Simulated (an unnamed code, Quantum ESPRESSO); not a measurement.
# Lattice dynamics of KI (Pm-3m) in two programs, part 2 of 4

How does KI (Pm-3m) vibrate, and is this structure a minimum?

Quantum ESPRESSO 7.5; DFT LDA, scalar-relativistic, plane waves, JTH PAW pseudopotentials.

So far. Step 2 (A first look): A gap of 3.0 eV opens on this mesh, so the crystal is taken as an insulator; the start stands at -1.6 GPa. Step 4 (Self-consistent run for the response): The cell stands at 0.0060 GPa, close enough for phonons. The relaxed cell has a = 4.124 Å (conventional setting).

### 5. Linear response on the mesh

Linear response treats each wavevector in the unit cell, with no supercell; the 2×2×2 mesh fixes the range of the force constants to be had.

The input, ph.in:

```
phonons
&INPUTPH
  prefix = 'x'
  outdir = './tmp'
  fildyn = 'x.dyn'
  tr2_ph = 1.0d-18
  epsil  = .true.
  ldisp  = .true.
  nq1    = 2
  nq2    = 2
  nq3    = 2
/
```

On the command line:

```console
$ OMP_NUM_THREADS=1 mpirun -n 4 ph.x -nk 4 -in ph.in > ph.out
```

Numbers of over 12 decimals in the logs are rounded to 6 here.

The log of the run:

```text
[banners, grids, parts of the stress and lines that vanish by symmetry left out]
[banner, memory and clock lines left out]
Program PHONON v.7.5

     ./tmp/x.save/

     file K.upf: wavefunction(s)  3S 4S 3P 4P 0D renormalized
     file I.upf: wavefunction(s)  0S 0P renormalized

     IMPORTANT: XC functional enforced from input :
     Exchange-correlation= PW
                           (   1   4   0   0   0   0   0)
     Any further DFT definition will be discarded
     Please, verify this is what you really want

     G-vector sticks info

     Check: negative core charge=   -0.000001

     negative rho (up, down):  4.853E-03 0.000E+00
     Reading collected, re-writing distributed wavefunctions in ./tmp/

     Dynamical matrices for ( 2, 2, 2)  uniform grid of q-points
     (   4 q-points):
       N         xq(1)         xq(2)         xq(3)
       1   0.000000000   0.000000000   0.000000000
       2   0.000000000   0.000000000  -0.500000000
[...]
Number and degeneracy of irreps per q-point
       N         xq(1)         xq(2)         xq(3)   N irreps
       1   0.000000000   0.000000000   0.000000000       2
        3   3
       2   0.000000000   0.000000000  -0.500000000       4
[...]
3   0.000000000  -0.500000000  -0.500000000       4
[...]
4  -0.500000000  -0.500000000  -0.500000000       2
        3   3

     Calculation of q =    0.0000000   0.0000000   0.0000000

     phonons

     bravais-lattice index     =            0
     lattice parameter (alat)  =       7.7936  a.u.
     unit-cell volume          =     473.3816 (a.u.)^3
     number of atoms/cell      =            2
     number of atomic types    =            2
     kinetic-energy cut-off    =      40.0000  Ry
     charge density cut-off    =     200.0000  Ry
     convergence threshold     =      1.0E-18
     beta                      =       0.7000
     number of iterations used =            4
     Exchange-correlation= PW
                           (   1   4   0   0   0   0   0)

     celldm(1)=    7.79358  celldm(2)=    0.00000  celldm(3)=    0.00000
     celldm(4)=    0.00000  celldm(5)=    0.00000  celldm(6)=    0.00000

     crystal axes: (cart. coord. in units of alat)
               a(1) = (  1.0000  0.0000  0.0000 )
               a(2) = (  0.0000  1.0000  0.0000 )
               a(3) = (  0.0000  0.0000  1.0000 )

     reciprocal axes: (cart. coord. in units 2 pi/alat)
               b(1) = (  1.0000  0.0000  0.0000 )
               b(2) = (  0.0000  1.0000  0.0000 )
               b(3) = (  0.0000  0.0000  1.0000 )

     Atoms inside the unit cell:

     Cartesian axes

     site n.  atom      mass           positions (alat units)
        1  K      39.0983   tau(    1) = (    0.00000    0.00000    0.00000  )
        2  I     126.9045   tau(    2) = (    0.50000    0.50000    0.50000  )

     Computing dynamical matrix for
                    q = (   0.0000000   0.0000000   0.0000000 )

     49 Sym.Ops. (with q -> -q+G )

     G cutoff =  307.7121  (  22647 G-vectors)     FFT grid: ( 36, 36, 36)
     G cutoff =  246.1696  (  16279 G-vectors)  smooth grid: ( 32, 32, 32)
     number of k points=    20

     PseudoPot. # 1 for K  read from file:
     ./pseudo/K.upf
     Pseudo is Projector augmented-wave + core cor, Zval =  9.0
     Shape of augmentation charge: SINC**2

     PseudoPot. # 2 for I  read from file:
     ./pseudo/I.upf
     Pseudo is Projector augmented-wave + core cor, Zval =  7.0
     Shape of augmentation charge: SINC**2

     Mode symmetry, O_h (m-3m)  point group:

     Electric field:
     Dielectric constant
     Born effective charges in two ways

     Atomic displacements:
     There are    2 irreducible representations

     Representation     1      3 modes -  To be done

     Representation     2      3 modes -  To be done

     Alpha used in Ewald sum =   2.0000

     negative rho (up, down):  4.853E-03 0.000E+00

     Electric Fields Calculation

      thresh= 1.000E-02 alpha_mix =  0.700 |ddv_scf|^2 =  4.427E-07

      [... iterations left out ...]
      thresh= 6.013E-10 alpha_mix =  0.700 |ddv_scf|^2 =  3.886E-19

     End of electric fields calculation

          Dielectric constant in cartesian axis

          (       3.617996904       0.000000000       0.000000000 )
          (       0.000000000       3.617996904       0.000000000 )
          (       0.000000000       0.000000000       3.617996904 )

          Effective charges (d Force / dE) in cartesian axis without acoustic sum rule applied (asr)

           atom    1  K     Mean Z*:        1.23035
      Ex  (        1.23035        0.00000        0.00000 )
      Ey  (        0.00000        1.23035        0.00000 )
      Ez  (        0.00000        0.00000        1.23035 )
           atom    2  I     Mean Z*:       -1.24750
      Ex  (       -1.24750        0.00000        0.00000 )
      Ey  (        0.00000       -1.24750        0.00000 )
      Ez  (        0.00000        0.00000       -1.24750 )

          Effective charges Sum: Mean:       -0.01715
             -0.01715        0.00000        0.00000
              0.00000       -0.01715        0.00000
              0.00000        0.00000       -0.01715

          Effective charges (d Force / dE) in cartesian axis with asr applied:
           atom    1  K     Mean Z*:        1.23893
      E*x (        1.23893        0.00000        0.00000 )
      E*y (        0.00000        1.23893        0.00000 )
      E*z (        0.00000        0.00000        1.23893 )
           atom    2  I     Mean Z*:       -1.23893
      E*x (       -1.23893        0.00000        0.00000 )
      E*y (        0.00000       -1.23893        0.00000 )
      E*z (        0.00000        0.00000       -1.23893 )

     Representation #   1 modes #   1   2   3

     Self-consistent Calculation

[...]
[... iterations left out ...]
[...]
End of self-consistent calculation

     Convergence has been achieved

     Representation #   2 modes #   4   5   6

     Self-consistent Calculation

[...]
End of self-consistent calculation

     Convergence has been achieved

     Number of q in the star =    1
     List of q in the star:
[...]
Dielectric constant in cartesian axis

          (       3.617996904       0.000000000       0.000000000 )
          (       0.000000000       3.617996904       0.000000000 )
          (       0.000000000       0.000000000       3.617996904 )

          Effective charges (d Force / dE) in cartesian axis without acoustic sum rule applied (asr)

           atom    1  K     Mean Z*:        1.23035
      Ex  (        1.23035        0.00000        0.00000 )
      Ey  (        0.00000        1.23035        0.00000 )
      Ez  (        0.00000        0.00000        1.23035 )
           atom    2  I     Mean Z*:       -1.24750
      Ex  (       -1.24750        0.00000        0.00000 )
      Ey  (        0.00000       -1.24750        0.00000 )
      Ez  (        0.00000        0.00000       -1.24750 )

          Effective charges Sum: Mean:       -0.01715
             -0.01715        0.00000        0.00000
              0.00000       -0.01715        0.00000
              0.00000        0.00000       -0.01715

          Effective charges (d Force / dE) in cartesian axis with asr applied:
           atom    1  K     Mean Z*:        1.23893
      E*x (        1.23893        0.00000        0.00000 )
      E*y (        0.00000        1.23893        0.00000 )
      E*z (        0.00000        0.00000        1.23893 )
           atom    2  I     Mean Z*:       -1.23893
      E*x (       -1.23893        0.00000        0.00000 )
      E*y (        0.00000       -1.23893        0.00000 )
      E*z (        0.00000        0.00000       -1.23893 )

          Effective charges (d P / du) in cartesian axis

           atom      1K
      Px  (        1.23035        0.00000        0.00000 )
      Py  (        0.00000        1.23035        0.00000 )
      Pz  (        0.00000        0.00000        1.23035 )
           atom      2I
      Px  (       -1.24750        0.00000        0.00000 )
      Py  (        0.00000       -1.24750        0.00000 )
      Pz  (        0.00000        0.00000       -1.24750 )

     Diagonalizing the dynamical matrix

     q = (    0.000000000   0.000000000   0.000000000 )

 **************************************************************************
     freq (    1) =       0.025111 [THz] =       0.837625 [cm-1]
     freq (    2) =       0.025111 [THz] =       0.837625 [cm-1]
     freq (    3) =       0.025111 [THz] =       0.837625 [cm-1]
     freq (    4) =       2.647392 [THz] =      88.307482 [cm-1]
     freq (    5) =       2.647392 [THz] =      88.307482 [cm-1]
     freq (    6) =       2.647392 [THz] =      88.307482 [cm-1]
 **************************************************************************

     Mode symmetry, O_h (m-3m)  point group:

     freq (   1-   3) =          0.8  [cm-1]   --> T_1u G_15  G_4- I
     freq (   4-   6) =         88.3  [cm-1]   --> T_1u G_15  G_4- I

     Calculation of q =    0.0000000   0.0000000  -0.5000000
     [... set-up and bands at k+q left out ...]

     Mode symmetry, D_4h(4/mmm) point group:

     Atomic displacements:
     There are    4 irreducible representations

[...]
Message from routine init_vloc:
     Interpolation table for Vloc re-allocated

     Alpha used in Ewald sum =   2.0000

     negative rho (up, down):  4.853E-03 0.000E+00

     Representation #   1 mode #   1

[...]
Convergence has been achieved

     Representation #   2 modes #   2   3

[...]
Convergence has been achieved

     Representation #   3 mode #   4

[...]
Convergence has been achieved

     Representation #   4 modes #   5   6

[...]
Convergence has been achieved

     Number of q in the star =    3
     List of q in the star:
[...]
Diagonalizing the dynamical matrix

     q = (    0.000000000   0.000000000  -0.500000000 )

[...]
freq (    1) =       1.135155 [THz] =      37.864703 [cm-1]
     freq (    2) =       1.135155 [THz] =      37.864703 [cm-1]
     freq (    3) =       2.203269 [THz] =      73.493158 [cm-1]
     freq (    4) =       2.203269 [THz] =      73.493158 [cm-1]
     freq (    5) =       2.452143 [THz] =      81.794703 [cm-1]
     freq (    6) =       4.132688 [THz] =     137.851627 [cm-1]
[...]
Mode symmetry, D_4h(4/mmm) point group:

     freq (   1-   2) =         37.9  [cm-1]   --> E_g  X_5  M_5
     freq (   3-   4) =         73.5  [cm-1]   --> E_u  X_5' M_5'
     freq (   5-   5) =         81.8  [cm-1]   --> A_1g X_1  M_1
     freq (   6-   6) =        137.9  [cm-1]   --> A_2u X_4' M_4'

     Calculation of q =    0.0000000  -0.5000000  -0.5000000
     [... set-up and bands at k+q left out ...]

     Mode symmetry, D_4h(4/mmm) point group:

     Atomic displacements:
     There are    4 irreducible representations

[...]
Alpha used in Ewald sum =   2.0000

     negative rho (up, down):  4.853E-03 0.000E+00

     Representation #   1 mode #   1

[...]
Convergence has been achieved

     Representation #   2 mode #   2

[...]
Convergence has been achieved

     Representation #   3 modes #   3   4

[...]
Convergence has been achieved

     Representation #   4 modes #   5   6

[...]
Convergence has been achieved

     Number of q in the star =    3
     List of q in the star:
[...]
3  -0.500000000   0.000000000  -0.500000000

     Diagonalizing the dynamical matrix

     q = (    0.000000000  -0.500000000  -0.500000000 )

[...]
freq (    1) =       0.837624 [THz] =      27.940124 [cm-1]
     freq (    2) =       1.959353 [THz] =      65.356992 [cm-1]
     freq (    3) =       1.959353 [THz] =      65.356992 [cm-1]
     freq (    4) =       2.097894 [THz] =      69.978204 [cm-1]
     freq (    5) =       3.254390 [THz] =     108.554763 [cm-1]
     freq (    6) =       3.254390 [THz] =     108.554763 [cm-1]
[...]
Mode symmetry, D_4h(4/mmm) point group:

     freq (   1-   1) =         27.9  [cm-1]   --> B_1u X_2' M_2'
     freq (   2-   3) =         65.4  [cm-1]   --> E_u  X_5' M_5'
     freq (   4-   4) =         70.0  [cm-1]   --> A_2u X_4' M_4'
     freq (   5-   6) =        108.6  [cm-1]   --> E_u  X_5' M_5'

     Calculation of q =   -0.5000000  -0.5000000  -0.5000000
     [... set-up and bands at k+q left out ...]

     Mode symmetry, O_h (m-3m)  point group:

     Atomic displacements:
     There are    2 irreducible representations

     Representation     1      3 modes -  To be done

     Representation     2      3 modes -  To be done

     Alpha used in Ewald sum =   2.0000

     negative rho (up, down):  4.853E-03 0.000E+00

     Representation #   1 modes #   1   2   3

     Self-consistent Calculation

[...]
[... iterations left out ...]
[...]
End of self-consistent calculation

     Convergence has been achieved

     Representation #   2 modes #   4   5   6

     Self-consistent Calculation

      thresh= 1.000E-02 alpha_mix =  0.700 |ddv_scf|^2 =  1.820E-06

      [... iterations left out ...]
      thresh= 2.884E-10 alpha_mix =  0.700 |ddv_scf|^2 =  3.924E-21

     End of self-consistent calculation

     Convergence has been achieved

     Number of q in the star =    1
     List of q in the star:
          1  -0.500000000  -0.500000000  -0.500000000

     Diagonalizing the dynamical matrix

     q = (   -0.500000000  -0.500000000  -0.500000000 )

 **************************************************************************
     freq (    1) =       2.137206 [THz] =      71.289531 [cm-1]
     freq (    2) =       2.137206 [THz] =      71.289531 [cm-1]
     freq (    3) =       2.137206 [THz] =      71.289531 [cm-1]
     freq (    4) =       3.083469 [THz] =     102.853440 [cm-1]
     freq (    5) =       3.083469 [THz] =     102.853440 [cm-1]
     freq (    6) =       3.083469 [THz] =     102.853440 [cm-1]
 **************************************************************************

     Mode symmetry, O_h (m-3m)  point group:

     freq (   1-   3) =         71.3  [cm-1]   --> T_2g G_25' G_5+
     freq (   4-   6) =        102.9  [cm-1]   --> T_1u G_15  G_4-
```

This step gave:

| Item | Value |
| --- | --- |
| miss of the charge sum rule | 0.01715 e |
| largest acoustic frequency at the zone centre before the sum rule | 0.84 cm⁻¹ |
| highest optical zone-centre mode (no LO-TO term) | 88.31 cm⁻¹ |
| lowest optical zone-centre mode | 88.31 cm⁻¹ |
| mean high-frequency dielectric constant | 3.618 |
| largest Born charge in size (third of the trace) | 1.248 e |
| lowest mode on the q mesh (acoustic ones at the zone centre apart) | 27.94 cm⁻¹ |

Frequencies (cm⁻¹) at each irreducible wavevector; negative means imaginary. Frequencies by wavevector:

```csv
q (fractions),star,mode 1,mode 2,mode 3,mode 4,mode 5,mode 6
0 0 0,1,0.84,0.84,0.84,88.31,88.31,88.31
0 0 -0.5,3,37.86,37.86,73.49,73.49,81.79,137.8
0 -0.5 -0.5,3,27.94,65.36,65.36,69.98,108.5,108.5
-0.5 -0.5 -0.5,1,71.29,71.29,71.29,102.8,102.8,102.8
```

Born charge (rows field, columns displacement), before the sum rule (e), principal values of the symmetric part by kind of site:

```csv
atom,atoms with these values,low,middle,high,mean
K1,1,1.23,1.23,1.23,1.23
I2,1,-1.25,-1.25,-1.25,-1.25
```

In full for K1:

```
1.23 0.00 0.00
0.00 1.23 0.00
0.00 0.00 1.23
```

High-frequency dielectric tensor:

```
3.62 0.00 0.00
0.00 3.62 0.00
0.00 0.00 3.62
```

The acoustic modes at Γ come out as far as 0.8 cm⁻¹ from zero, where they should vanish, a small numerical error; the Born charges miss their sum rule by 0.017 e, which is good.

### 6. Fourier transform to real space

The dynamical matrices of the mesh are Fourier-transformed to force constants in real space, after the long-range dipole part is taken out.

The input, q2r.in:

```
&INPUT
  fildyn = 'x.dyn'
  zasr   = 'simple'
  flfrc  = 'x.fc'
/
```

On the command line:

```console
$ q2r.x < q2r.in > q2r.out
```

The log of the run:

```text
[banners, grids, parts of the stress and lines that vanish by symmetry left out]
[banner, memory and clock lines left out]
Program Q2R v.7.5

  reading grid info from file x.dyn0

  reading force constants from file x.dyn1
 macroscopic fields = T
   3.61800   0.00000   0.00000
   0.00000   3.61800   0.00000
[...]
na=            1
[...]
na=            2
[...]
0.00000  -1.24750   0.00000
   0.00000   0.00000  -1.24750
  alpha Ewald:    1.538560
  nqs=            1
 q=   0.00000000  0.00000000  0.00000000
  reading force constants from file x.dyn2
  alpha Ewald:    1.538560
  nqs=            3
 q=   0.00000000  0.00000000 -0.50000000
[...]
reading force constants from file x.dyn3
  alpha Ewald:    1.538560
  nqs=            3
[...]
q=  -0.50000000  0.00000000 -0.50000000
  reading force constants from file x.dyn4
  alpha Ewald:    1.538560
  nqs=            1
 q=  -0.50000000 -0.50000000 -0.50000000

      q-space grid ok, #points =    8

      fft-check success (sum of imaginary terms < 10^-12)
```

### 7. Interpolated phonon bands

From the force constants any wavevector is cheap; points of the mesh come back as solved, but for the sum rule and, in polar crystals, the LO-TO term at Γ; the rest is interpolation.

The input, matdyn.in:

```
&INPUT
  asr              = 'simple'
  flfrc            = 'x.fc'
  flfrq            = 'x.freq'
  flvec            = 'x.modes'
  q_in_band_form   = .true.
  q_in_cryst_coord = .true.
/
8
  0.0000000   0.0000000   0.0000000  12  ! GAMMA
  0.0000000   0.5000000   0.0000000  12  ! X
  0.5000000   0.5000000   0.0000000  12  ! M
  0.0000000   0.0000000   0.0000000  12  ! GAMMA
  0.5000000   0.5000000   0.5000000  12  ! R
  0.0000000   0.5000000   0.0000000   1  ! X
  0.5000000   0.5000000   0.5000000  12  ! R
  0.5000000   0.5000000   0.0000000   1  ! M
```

On the command line:

```console
$ matdyn.x -in matdyn.in > matdyn.out
```

The log of the run:

```text
[banner, memory and clock lines left out]
Program MATDYN v.7.5

 mass for atomic type   1 not given; uses mass from file x.fc
 mass for atomic type   2 not given; uses mass from file x.fc
```

Read from the output:

| Property | Result |
| --- | --- |
| lowest frequency on the path | 0 cm⁻¹ |

Matdyn.x, sum rule simple. The phonon branches at the labelled points (cm⁻¹):

```csv
point,branch 1,branch 2,branch 3,branch 4,branch 5,branch 6
Γ,0,0,0,88,88,133
halfway,24,24,57,82,82,136
X,38,38,74,74,82,138
halfway,33,58,72,72,95,122
M,28,65,65,70,108,108
halfway,28,46,65,78,102,118
Γ,0,0,0,88,88,133
halfway,49,49,66,96,96,108
R,71,71,71,103,103,103
halfway,55,56,69,86,96,113
X,38,38,74,74,82,138
jump to R,71,71,71,103,103,103
halfway,54,68,68,88,106,106
M,28,65,65,70,108,108
```

The phonon branches as a text plot (rows in cm⁻¹):

```
    135 |**********              ***                   ***
    129 |                      **   *
    123 |          *         **      *                *
    118 |           *                 *              *
    112 |            **    **          *           **
    106 |             *******           ******  ***        ******
    100 |           **       *            **********      **
     95 |                     **      ****        * **      *
     89 |**        *            ******             ** *      *
     83 |  **  ****           **                     * ***
     78 |    **   *         **                        **      *
     72 |      **************                 ****  ********   **
     66 |    *       *****              ******  ****       ******
     60 |           **   **  *         *  *       **        *
     55 |   *      *       *          *  *          **       *
     49 |                   * *         *            **
     43 |  *     **                  * *               *      *
     37 |      *****         * *      *                 **
     32 |     *     **   **** *     *                          **
     26 |   **        ***    * **    *
     20 | *                   *     *
     14 |  *                   *** *
      9 |**                     ** *
      3 |*                       **
         Γ      X      M          Γ            R        X|R     M
```

All branches are real along the path.

(Part 2 of 4 ends here.)

[Host names and launcher messages were left out of these logs when they were recorded.]

[Logs are printed without paths, hosts, clocks, repeated set-up lines and the standing remarks that a program may print on its own settings, such as how far it seeks lower states.]

[Hosts, paths, dates, database ids (printed as entryN), source tags and the programs' standing remarks are cut or masked in the printed files.]
